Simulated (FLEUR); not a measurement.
# Energy mapping worked by hand: EuSe

Can a spin model with one coupling foretell the energy of a further order of EuSe?

Method: PBEsol with U = 6.7 eV, J = 0.7 eV on Eu f; all-electron FLAPW, Dirac cores, scalar-relativistic bands, in FLEUR MaX-R8.1.

## 1. The starting structure

The structure is cubic, space group Fm-3m (No. 225). The conventional cell has a = 6.191 Å, b = 6.191 Å, c = 6.191 Å, α = 90.00°, β = 90.00°, γ = 90.00°. Nearest to Eu lie 6 Se at 3.10 Å. Se has 6 Eu at 3.10 Å nearest. Farther neighbours and most contacts between anions are not listed.

As a file:

```xyz
2
Lattice="0.0000 3.0955 3.0955 3.0955 0.0000 3.0955 3.0955 3.0955 0.0000" Properties=species:S:1:pos:R:3 pbc="T T T"
Eu    0.0000    0.0000    0.0000
Se    3.0955    3.0955    3.0955
```

## 2. The parallel order

All energies count from this run. A Hubbard U acts on the open shell, since semilocal functionals spread its electrons too much.

The file n_mmp_mat seeds the f occupations with whole cubic orbitals by Hund's first rule, so that the U acts from the first pass. inpgen writes inp.xml from crystal.txt; cutoffs, mixing, functional, smearing and local orbitals are then set in the file. The k list default-1 (kpts.xml, not shown) is a Γ-centred 6×6×6 mesh; where the ranks do not divide the number of points, some are split in two of half the weight.

The input, inp.xml:

```
<?xml version="1.0" encoding="UTF-8" standalone="no"?>
<fleurInput fleurInputVersion="0.39">
   <comment>
      EuSe
   </comment>
   <calculationSetup>
      <cutoffs Kmax="3.6" Gmax="10.8" GmaxXC="10.8" numbands="0"/>
      <scfLoop itmax="130" minDistance="0.0001" maxIterBroyd="15" imix="Anderson" alpha="0.05" precondParam="0.0" spinf="2.0" sdNocoIR="T"/>
      <coreElectrons ctail="T" frcor="F" kcrel="0" coretail_lmax="0"/>
      <xcFunctional name="PBEs" relativisticCorrections="F"/>
      <magnetism jspins="2"/>
      <soc l_soc="F" theta="0.0" phi="0.0" spav="F"/>
      <expertModes spex="0" secvar="F"/>
      <geometryOptimization l_f="F" forcealpha="1.0" forcemix="BFGS" epsdisp="0.00001" epsforce="0.00001"/>
      <ldaU l_linMix="F" mixParam="0.05" spinf="1.0"/>
   </calculationSetup>
   <cell>
      <bzIntegration valenceElectrons="33.0" mode="hist" fermiSmearingEnergy="0.00293995">
         <kPointListSelection listName="default-1"/>
         <xi:include xmlns:xi="http://www.w3.org/2001/XInclude" href="kpts.xml"> </xi:include>
      </bzIntegration>
      <xi:include xmlns:xi="http://www.w3.org/2001/XInclude" href="sym.xml"> </xi:include>
      <bulkLattice scale="1.0">
         <bravaisMatrix>
            <row-1>    0.0000000000000000     5.8496472186992996     5.8496472186992996</row-1>
            <row-2>    5.8496472186992996     0.0000000000000000     5.8496472186992996</row-2>
            <row-3>    5.8496472186992996     5.8496472186992996     0.0000000000000000</row-3>
         </bravaisMatrix>
      </bulkLattice>
   </cell>
   <atomSpecies>
      <species name="Europium (7.000" element="Eu" atomicNumber="63">
         <mtSphere radius="2.8" gridPoints="925" logIncrement="0.014"/>
         <atomicCutoffs lmax="10" lnonsphr="8"/>
         <electronConfig flipSpins="F">
            <coreConfig>(1s1/2) (2s1/2) (2p1/2) (2p3/2) (3s1/2) (3p1/2) (3p3/2) (4s1/2) (3d3/2) (3d5/2) (4p1/2) (4p3/2) (4d3/2) (4d5/2)</coreConfig>
            <valenceConfig>(5s1/2) (5p1/2) (5p3/2) (6s1/2) (4f5/2) (4f7/2)</valenceConfig>
            <stateOccupation state="(4f5/2)" spinUp="3.0" spinDown="0.0"/>
            <stateOccupation state="(4f7/2)" spinUp="4.0" spinDown="0.0"/>
         </electronConfig>
         <energyParameters s="6" p="6" d="5" f="4"/>
         <ldaU l="3" U="6.7" J="0.7" l_amf="F"/>
         <lo type="SCLO" l="0" n="5" eDeriv="0"/>
         <lo type="SCLO" l="1" n="5" eDeriv="0"/>
      </species>
      <species name="Selenium (Se)" element="Se" atomicNumber="34">
         <mtSphere radius="2.8" gridPoints="925" logIncrement="0.014"/>
         <atomicCutoffs lmax="10" lnonsphr="8"/>
         <electronConfig flipSpins="F">
            <coreConfig>(1s1/2) (2s1/2) (2p1/2) (2p3/2) (3s1/2) (3p1/2) (3p3/2)</coreConfig>
            <valenceConfig>(4s1/2) (3d3/2) (3d5/2) (4p1/2) (4p3/2)</valenceConfig>
            <stateOccupation state="(4p1/2)" spinUp="0.666667" spinDown="0.666667"/>
            <stateOccupation state="(4p3/2)" spinUp="1.333333" spinDown="1.333333"/>
         </electronConfig>
         <energyParameters s="4" p="4" d="3" f="4"/>
      </species>
   </atomSpecies>
   <atomGroups>
      <atomGroup species="Europium (7.000">
         <relPos label="                   1">.0000000000 .0000000000 .0000000000</relPos>
         <force calculate="T" relaxXYZ="TTT"/>
      </atomGroup>
      <atomGroup species="Selenium (Se)">
         <relPos label="                   2">1.000/2.000 1.000/2.000 1.000/2.000</relPos>
         <force calculate="T" relaxXYZ="TTT"/>
      </atomGroup>
   </atomGroups>
   <output dos="F" band="F" slice="F">
      <bandDOS minEnergy="-.5*Htr" maxEnergy="0.5*Htr" sigma="0.015" storeEVData="T"/>
      <plotting iplot="0" polar="F">
         <plot TwoD="T" vec1="  1.0  0.0  0.0" vec2="  0.0  1.0  0.0" vec3="  0.0  0.0  1.0" zero="  0.0  0.0  0.0" file="plot"/>
      </plotting>
      <moessbauerParams electricFieldGradient="F" isomerShift="F" coreHyperfine="F" valenceHyperfine="F"/>
   </output>
</fleurInput>
```

The input, crystal.txt:

```
EuSe
&input film=F cartesian=F /
0.00000000000  3.09550000000  3.09550000000
3.09550000000  0.00000000000  3.09550000000
3.09550000000  3.09550000000  0.00000000000
1.8897261246
1.0 1.0 1.0

2
63 0.00000000000  0.00000000000  0.00000000000 : 7.000
34 0.50000000000  0.50000000000  0.50000000000

&kpt div1=6 div2=6 div3=6 gamma=T /
```

Command:

```bash
$ OMP_NUM_THREADS=1 inpgen -f crystal.txt > inpgen.log  # inp.xml is then edited as shown
$ OMP_NUM_THREADS=1 mpirun -n 4 fleur_MPI > fleur.log
```

The log of the run:

```text
Welcome to FLEUR        (www.flapw.de)
      MaX-Release 8.1          (www.max-centre.eu)

 ========== k-point set info ==========
 Selected k-point list: default-1
 k-point list type: mesh
 6 x 6 x 6
 Number of k points: 16

 [... set-up left out ...]
 Iteration:     1   Distance:       4.82875882 me/bohr^3
 Iteration:     2   Distance:       4.43438519 me/bohr^3
 Iteration:     3   Distance:       2.24796139 me/bohr^3
 Iteration:     4   Distance:       1.03668621 me/bohr^3
 Iteration:     5   Distance:       0.92476629 me/bohr^3
[...]
[... left out ...]
            <freeEnergy value="-13277.4461078632"/>
            <extrapolationTo0K value="-13277.4461078632"/>
         </totalEnergy>
         [... left out ...]
         <ldaUDensityMatrixConvergence>
            <distance spin="1" distance="0.000001"/>
            <distance spin="2" distance="0.000000"/>
         </ldaUDensityMatrixConvergence>
         <densityConvergence units="me/bohr^3">
            <chargeDensity spin="1" distance="0.0000307983"/>
            <chargeDensity spin="2" distance="0.0000341866"/>
            <overallChargeDensity distance="0.0000609750"/>
            <spinDensity distance="0.0000227278"/>
         </densityConvergence>
      </iteration>
```

Wall time 9.2 s (4 MPI ranks of Intel Xeon 6975P-C (Granite Rapids), shared host); peak memory 0.25 GiB; 36 s of CPU time.

Spin moment in the muffin-tin sphere by atom:

```csv
atom,spin moment in the muffin-tin sphere (μB)
Eu1,6.96
Se2,-0.06
```

Read from the output:

| Property | Result |
| --- | --- |
| free energy | -361297.7144 eV |
| program's band gap on this mesh (in a metal only a level spacing) | 1.463 eV |
| magnetization | 7 μB |
| final state | ferromagnetic, with opposed induced moments |

After 14 cycles the largest moment stands at 6.96 μB.

## 3. The orders used for the fit

The other orders were run with the same settings, on meshes that hold the same points. Free energies are divided by the number of Eu atoms; q is in fractions of the reciprocal vectors of the first run's cell.

```csv
order,atoms,mesh,free energy (eV),eV per Eu,largest moment (μB)
F +,2,6×6×6,-361297.7144,-361297.7144,6.96
"AF q=(0,0,1/2) +-",4,6×6×3,-722595.4316,-361297.7158,6.97
```

## 4. Counting neighbours

With E = −Σ J e_i·e_j over ordered pairs of unit vectors, turning a neighbour from parallel to opposed costs 2J a Eu atom. So an order lies 2 Σ n J over the parallel one, n being the opposed neighbours in each shell.

```csv
shell,distance (Å),neighbours,"opposed in AF q=(0,0,1/2) +-","opposed in AF q=(0,1/2,1/2) +-"
J1,4.38,12,6,8
J2,6.19,6,6,0
```

Only J1 is kept.

## 5. Solving

```
2 × 6 × J1 = -1.4 meV    (AF q=(0,0,1/2) +-)
J1 = -0.12 meV
```

## 6. The test

The couplings now give the orders that were left out:

```
2 × 8 × (-0.12) = -1.9 meV    (AF q=(0,1/2,1/2) +-)
```

The runs themselves:

```csv
order,atoms,mesh,free energy (eV),eV per Eu,largest moment (μB),over the parallel order (meV),foretold (meV)
"AF q=(0,1/2,1/2) +-",4,6×3×6,-722595.4241,-361297.7120,6.96,+2.4,-1.9
```

## 7. One more shell

One try is to add the next shell, though changing moments can also cause the miss. Both differences then fix both couplings, and no order is left for a test.

```
2 × 6 × J1 + 2 × 6 × J2 = -1.4 meV    (AF q=(0,0,1/2) +-)
2 × 8 × J1 = +2.4 meV    (AF q=(0,1/2,1/2) +-)
J1 = +0.15 meV
J2 = -0.27 meV
```

## 8. Outcome

- effective coupling of the reversed pairs, counted on J1 (Eu–Eu at 4.38 Å): -0.12 meV
- largest miss on the orders left out: 4.3 meV
- J1 with two shells: 0.15 meV
- J2 with two shells: -0.27 meV

**Reading.** The model misses the order left out by 4.3 meV, 180 % of the largest distance from the parallel order, so it fails: these couplings alone don't describe the crystal. With the next shell added the couplings are J1 = +0.15 and J2 = -0.27 meV, untested. The largest moments of the orders differ by 0.13 % of the greatest. One difference fixes one number: it sums all reversed shells and need not be the coupling of the nearest one, even in sign. The f shell is half filled, so the spin-only picture is fair.

[Logs and program files are shortened in this print: banners, set-up blocks, solver, clock and traceback lines can be left out without a mark of their own.]

[Logs are printed without paths, hosts, clocks, repeated set-up lines and the standing remarks that a program may print on its own settings, such as how far it seeks lower states.]

[Hosts, paths, dates, database ids (printed as entryN), source tags and the programs' standing remarks are cut or masked in the printed files.]

[Where a cell is said to come from a database of computed structures, the database is the Materials Project.]
